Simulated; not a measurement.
# Structural relaxation of R-3 (COD entry) BaTiB2O6, displaced supercell (120 atoms), part 3 of 3

How does R-3 (COD entry) BaTiB2O6, displaced supercell (120 atoms) relax, and what do bonds, charges and levels look like afterwards?

Kohn-Sham DFT, PBE, PAW (set soft_2), plane waves.

The cell: 12 Ba, 12 Ti, 24 B and 72 O. Sampling is at Γ alone, for a cell whose shortest periodic width is 9 Å. The levels lack spin–orbit coupling.

So far. Step 3 (Relaxation): The relaxation changed the energy by -41.0 meV/atom, and atoms moved by 0.12 Å r.m.s., 0.21 Å at most.

**6. Another try, on a changed input**

A doubtful change is made on purpose, to see how the program answers.

File input.yaml:

```yaml
crystal:
  lattice:
    - [10.041, -0.0502, 0.0]
    - [-5.06398, 8.72086, 0.0]
    - [0.0, 0.0, 16.3844]
  atoms:
    - { symbol: Xx, position: [0.00411, 0.00367, 0.00144] }
    - { symbol: Ba, position: [0.33419, 0.16491, 0.33238] }
    - { symbol: Ba, position: [0.16901, 0.33208, 0.66661] }
    - { symbol: Ti, position: [0.16744, 0.33338, 0.16435] }
    - { symbol: Ti, position: [0.49998, 0.99746, 0.50254] }
    - { symbol: Ti, position: [0.34007, 0.17142, 0.83231] }
    - { symbol: B, position: [0.99784, 0.9958, 0.23542] }
    - { symbol: B, position: [0.33734, 0.16679, 0.56855] }
    - { symbol: B, position: [0.16942, 0.33115, 0.89988] }
    - { symbol: B, position: [0.9953, 0.99487, 0.76495] }
    - { symbol: B, position: [0.32696, 0.15978, 0.09854] }
    - { symbol: B, position: [0.16639, 0.33794, 0.43198] }
    - { symbol: O, position: [0.06592, 0.16212, 0.23641] }
    - { symbol: O, position: [0.34026, 0.40786, 0.23685] }
    - { symbol: O, position: [0.09618, 0.43652, 0.23574] }
    - { symbol: O, position: [0.39936, 0.32561, 0.56915] }
    - { symbol: O, position: [0.18216, 0.07385, 0.57012] }
    - { symbol: O, position: [0.42501, 0.0962, 0.57066] }
    - { symbol: O, position: [0.22797, 0.48861, 0.90304] }
    - { symbol: O, position: [0.00901, 0.23723, 0.90424] }
    - { symbol: O, position: [0.26794, 0.27963, 0.89957] }
    - { symbol: O, position: [0.43917, 0.34146, 0.7615] }
    - { symbol: O, position: [0.15963, 0.09876, 0.76108] }
    - { symbol: O, position: [0.41443, 0.06504, 0.76191] }
    - { symbol: O, position: [0.27399, 0.01405, 0.09655] }
    - { symbol: O, position: [0.49025, 0.26051, 0.09501] }
    - { symbol: O, position: [0.23671, 0.23158, 0.09729] }
    - { symbol: O, position: [0.10592, 0.18039, 0.43389] }
    - { symbol: O, position: [0.32302, 0.42322, 0.42816] }
    - { symbol: O, position: [0.06756, 0.39361, 0.43021] }
    - { symbol: Ba, position: [0.99678, 0.49759, 0.99875] }
    - { symbol: Ba, position: [0.33271, 0.66734, 0.33205] }
    - { symbol: Ba, position: [0.16519, 0.82663, 0.66881] }
    - { symbol: Ti, position: [0.17049, 0.83447, 0.1652] }
    - { symbol: Ti, position: [0.50017, 0.49997, 0.49894] }
    - { symbol: Ti, position: [0.33641, 0.66715, 0.83012] }
    - { symbol: B, position: [0.9963, 0.50355, 0.22792] }
    - { symbol: B, position: [0.33287, 0.66555, 0.56909] }
    - { symbol: B, position: [0.16508, 0.83425, 0.90286] }
    - { symbol: B, position: [0.99909, 0.50289, 0.7658] }
    - { symbol: B, position: [0.33921, 0.67092, 0.09976] }
    - { symbol: B, position: [0.16532, 0.83023, 0.43599] }
    - { symbol: O, position: [0.06426, 0.66069, 0.23417] }
    - { symbol: O, position: [0.34156, 0.90653, 0.23843] }
    - { symbol: O, position: [0.09452, 0.93845, 0.23713] }
    - { symbol: O, position: [0.39959, 0.81862, 0.56865] }
    - { symbol: O, position: [0.17328, 0.56856, 0.56821] }
    - { symbol: O, position: [0.42901, 0.59792, 0.56819] }
    - { symbol: O, position: [0.22179, 0.9848, 0.90279] }
    - { symbol: O, position: [0.0057, 0.74296, 0.90543] }
    - { symbol: O, position: [0.26096, 0.76773, 0.90299] }
    - { symbol: O, position: [0.43512, 0.84283, 0.76009] }
    - { symbol: O, position: [0.15793, 0.59555, 0.76249] }
    - { symbol: O, position: [0.40837, 0.56035, 0.76403] }
    - { symbol: O, position: [0.2728, 0.51119, 0.09715] }
    - { symbol: O, position: [0.48767, 0.75723, 0.09602] }
    - { symbol: O, position: [0.24234, 0.7321, 0.09544] }
    - { symbol: O, position: [0.10499, 0.67554, 0.43072] }
    - { symbol: O, position: [0.32003, 0.9235, 0.43128] }
    - { symbol: O, position: [0.06893, 0.89271, 0.42547] }
    - { symbol: Ba, position: [0.50199, 0.99898, 0.99863] }
    - { symbol: Ba, position: [0.834, 0.16292, 0.33203] }
    - { symbol: Ba, position: [0.67287, 0.33589, 0.66666] }
    - { symbol: Ti, position: [0.66237, 0.33267, 0.16801] }
    - { symbol: Ti, position: [0.99895, 0.9974, 0.49778] }
    - { symbol: Ti, position: [0.83048, 0.1636, 0.83064] }
    - { symbol: B, position: [0.49497, 0.99932, 0.23654] }
    - { symbol: B, position: [0.83227, 0.16956, 0.56615] }
    - { symbol: B, position: [0.6661, 0.33347, 0.89947] }
    - { symbol: B, position: [0.4999, 0.99751, 0.76685] }
    - { symbol: B, position: [0.8279, 0.16528, 0.10053] }
    - { symbol: B, position: [0.66212, 0.33375, 0.4319] }
    - { symbol: O, position: [0.56204, 0.14923, 0.23522] }
    - { symbol: O, position: [0.84121, 0.40887, 0.23454] }
    - { symbol: O, position: [0.59567, 0.4387, 0.23579] }
    - { symbol: O, position: [0.8918, 0.3227, 0.57109] }
    - { symbol: O, position: [0.67774, 0.07282, 0.5683] }
    - { symbol: O, position: [0.92098, 0.10043, 0.5749] }
    [... 36 atom lines left out ...]
    - { symbol: O, position: [0.77305, 0.50799, 0.09911] }
    - { symbol: O, position: [0.99153, 0.76139, 0.0941] }
    - { symbol: O, position: [0.73441, 0.72891, 0.09596] }
    - { symbol: O, position: [0.59943, 0.67294, 0.4329] }
    - { symbol: O, position: [0.82791, 0.93208, 0.43042] }
    - { symbol: O, position: [0.57205, 0.89533, 0.43159] }
kpoints:
  mp_grid: { grid: [1, 1, 1] }
hamiltonian:
  xc: pbe
scf:
  occupations: { method: fermi_dirac, width: 0.05 }
  max_iter: 80
output:
  forces: true
```

Launch:

```sh
dft run input.yaml --threads 4 --pin off --max-ram 8192MiB --backend cpu --events-out ev --progress --plain --runs-dir out
```

Numbers of over 12 decimals in the logs are rounded to 6 here.

The log of the run:

```text
Error: YAML parse error: error: line 7 column 17: `Xx` is not an element symbol (H … Og, case-exact)
 --> <input>:7:17
  |
5 |     - [0.0, 0.0, 16.3844]
6 |   atoms:
7 |     - { symbol: Xx, position: [0.00411, 0.00367, 0.00144] }
  |                 ^ `Xx` is not an element symbol (H … Og, case-exact)
8 |     - { symbol: Ba, position: [0.33419, 0.16491, 0.33238] }
9 |     - { symbol: Ba, position: [0.16901, 0.33208, 0.66661] }
  |
```

Run time: 0.02 s. Hardware: 4 threads of Arm Neoverse V2, shared host; peak memory 0.02 GiB.

The program refused the input before any cycle.

The program's message: “Error: YAML parse error: error: line 7 column 17: `Xx` is not an element symbol (H … Og, case-exact)”

The fault in the input: an unknown element (crystal.atoms[0].symbol = "Xx"). The fix is to type the element's symbol rightly.

**7. With accuracy = "low" and scf.eigensolver.kind = "davidson"**

Changed here: accuracy = "low" and scf.eigensolver.kind = "davidson".

File input.yaml:

```yaml
crystal:
  lattice:
    - [10.041, -0.0502, 0.0]
    - [-5.06398, 8.72086, 0.0]
    - [0.0, 0.0, 16.3844]
  atoms:
    [... the 120 atom lines of step 2 ...]
kpoints:
  mp_grid: { grid: [1, 1, 1] }
hamiltonian:
  xc: pbe
scf:
  occupations: { method: fermi_dirac, width: 0.05 }
  eigensolver: { kind: davidson }
output:
  forces: true
  stress: true
  populations: true
  dos:
    method: { smearing: { sigma: 0.1 } }
    de: 0.1
    projected: { site_lists: { B: [B], Ba: [Ba], O: [O], Ti: [Ti] } }
  eigenvalues: true
accuracy: low
```

The log of the run:

```text
[...]
Crystal: 120 atoms, lattice volume = 1430.554 Å³
Basis set: ecut = 420 eV, 27917 PW (Γ), exchange–correlation on 144×144×240 points (8 copies of the dense FFT grid, shifted against one another)
Bands: 504, of which v1, the nominal top of the filled ones, is band 384 counted from 1 (383 counted from 0)
Symmetry: 1 space group operations
[...]
k-points: 1
[...]
SCF iter   1: F=—  HF=-146140.547178 eV  |F-HF|=—  |Δ(HF+E_count)|=         —  Δρ=4.06e-3  dr2=2.25e-1  ethr=1.77e-3  ⟨swp⟩=18.0  Hψ=3422  notcnv=0  reapply=1
[...]
SCF iter  11: F=-146140.650558 eV  HF=-146140.650558 eV  |F-HF|=4.86e-8  |Δ(HF+E_count)|=   5.01e-8  Δρ=2.21e-6  dr2=7.64e-8  ethr=1.65e-11  ⟨swp⟩=4.0  Hψ=1128  notcnv=0  defer=2
SCF 1 converged in 11 iterations: F = -146140.650558 eV  dr2 = 7.64e-8
  Residual-converged pass: ⟨swp⟩=3.0  Hψ=914  notcnv=0  max |occ|·‖R‖ = 6.5e-6 eV (tolerance 6.7e-6 eV)  dr2=7.84e-8  dr2_onsite=7.25e-9  max |Δocc| = 6.3e-16
[...]
SCF converged after 11 iterations
Free energy (F): -146140.650558 eV
[...]
Internal energy: -146140.650558 eV  (E = F + TS)
E sigma→0 (E₀):  -146140.650558 eV
Fermi energy:    8.180771 eV
[...]
--- Forces (eV/Å), atoms counted from 1 ---
  atom   1  Ba    -0.48021652    -0.05848915    -0.18856360
  atom   2  Ba    -0.27597488     0.03735390     0.17382297
  atom   3  Ba    -0.09983330    -0.45872534    -0.24999000
  atom   4  Ti    -1.48756096    -0.15425503     0.26431338
  atom   5  Ti    -0.43510618     0.93737298    -0.57142554
  atom   6  Ti    -0.63398920    -0.80242334    -0.59800345
  atom   7  B      0.05441795     2.63500067    -0.34489224
  atom   8  B     -0.33750815     0.24089859    -0.28968255
  atom   9  B     -2.12669916     0.83726092    -0.07564787
  atom  10  B      2.62544695     2.31308510     0.16258572
  atom  11  B      0.04828105     4.71646547     0.08679467
  atom  12  B      0.29750203    -1.11641250     0.34784165
  atom  13  O      0.13473399    -2.58639276     0.66607865
  atom  14  O      0.83031309    -0.04339669     0.73313775
[...]
atom 119  O     -2.44129217    -1.41817960    -1.03155588
  atom 120  O     -0.35970188    -0.09943850    -0.94672092
  max |Σ_I F_I| component: 2.32e-5 eV/Å
--- Stress (GPa, compression-positive) ---
        7.948267       0.969302       0.224426
        0.969266       8.389775      -0.018986
        0.224424      -0.018979       4.762103
  P = ⅓ Tr σ = 7.0334 GPa (70.334 kbar)
--- Band table (eV) ---
[...]
--- Löwdin populations: 120 sites ---
  site symbol       q [e]
     0     Ba      8.1486
     1     Ba      8.1481
     2     Ba      8.1482
[...]
119      O      6.5930
  spilling = 0.007705 (of n_electrons = 768.000000)
```

It took 69 s on 4 threads; peak memory 2.5 GiB.

Forces differ from those of the single point at the start by 0.033 meV/Å r.m.s., 0.0031 % of their size. It took 2.0 times the reference's time (shared host, so rough).

**8. Results**

```yaml
energy_change_in_the_relaxation: -40.98 meV/atom
r_m_s_displacement: 0.116 Å
largest_displacement: 0.209 Å
free_energy_per_atom: -1217.8797 eV/atom
density: 4.218 g/cm³
pressure: 4 GPa
r_m_s_force_component: 0.00777 eV/Å
spacing_of_highest_filled_and_lowest_empty_level: 2.604 eV
wall_time_of_the_4_dft_runs: 4.3 min
```

**Reading.** Relaxation lowers the energy by 41.0 meV/atom and moves atoms by 0.12 Å r.m.s.; the r.m.s. force component goes from 1.1 to 0.0078 eV/Å, the pressure goes from 7.0 to 4.0 GPa, and the gap from 2.21 to 2.60 eV. First to last step the energy falls by 4.918 eV; the largest move, 0.21 Å, is that of O104, with 2 other atoms within 2 % of it. The highest filled and lowest empty levels differ by 2.60 eV at Γ alone; the mesh holds the band edges only if they fold onto it, so the gap at this level can be narrower or closed.

**Limits.** The pressure of 4.0 GPa means that a free cell would grow at this level.

[Logs are printed without paths, hosts, clocks, repeated set-up lines and the standing remarks that a program may print on its own settings, such as how far it seeks lower states.]

[Hosts, paths, dates, database ids (printed as entryN), source tags and the programs' standing remarks are cut or masked in the printed files.]
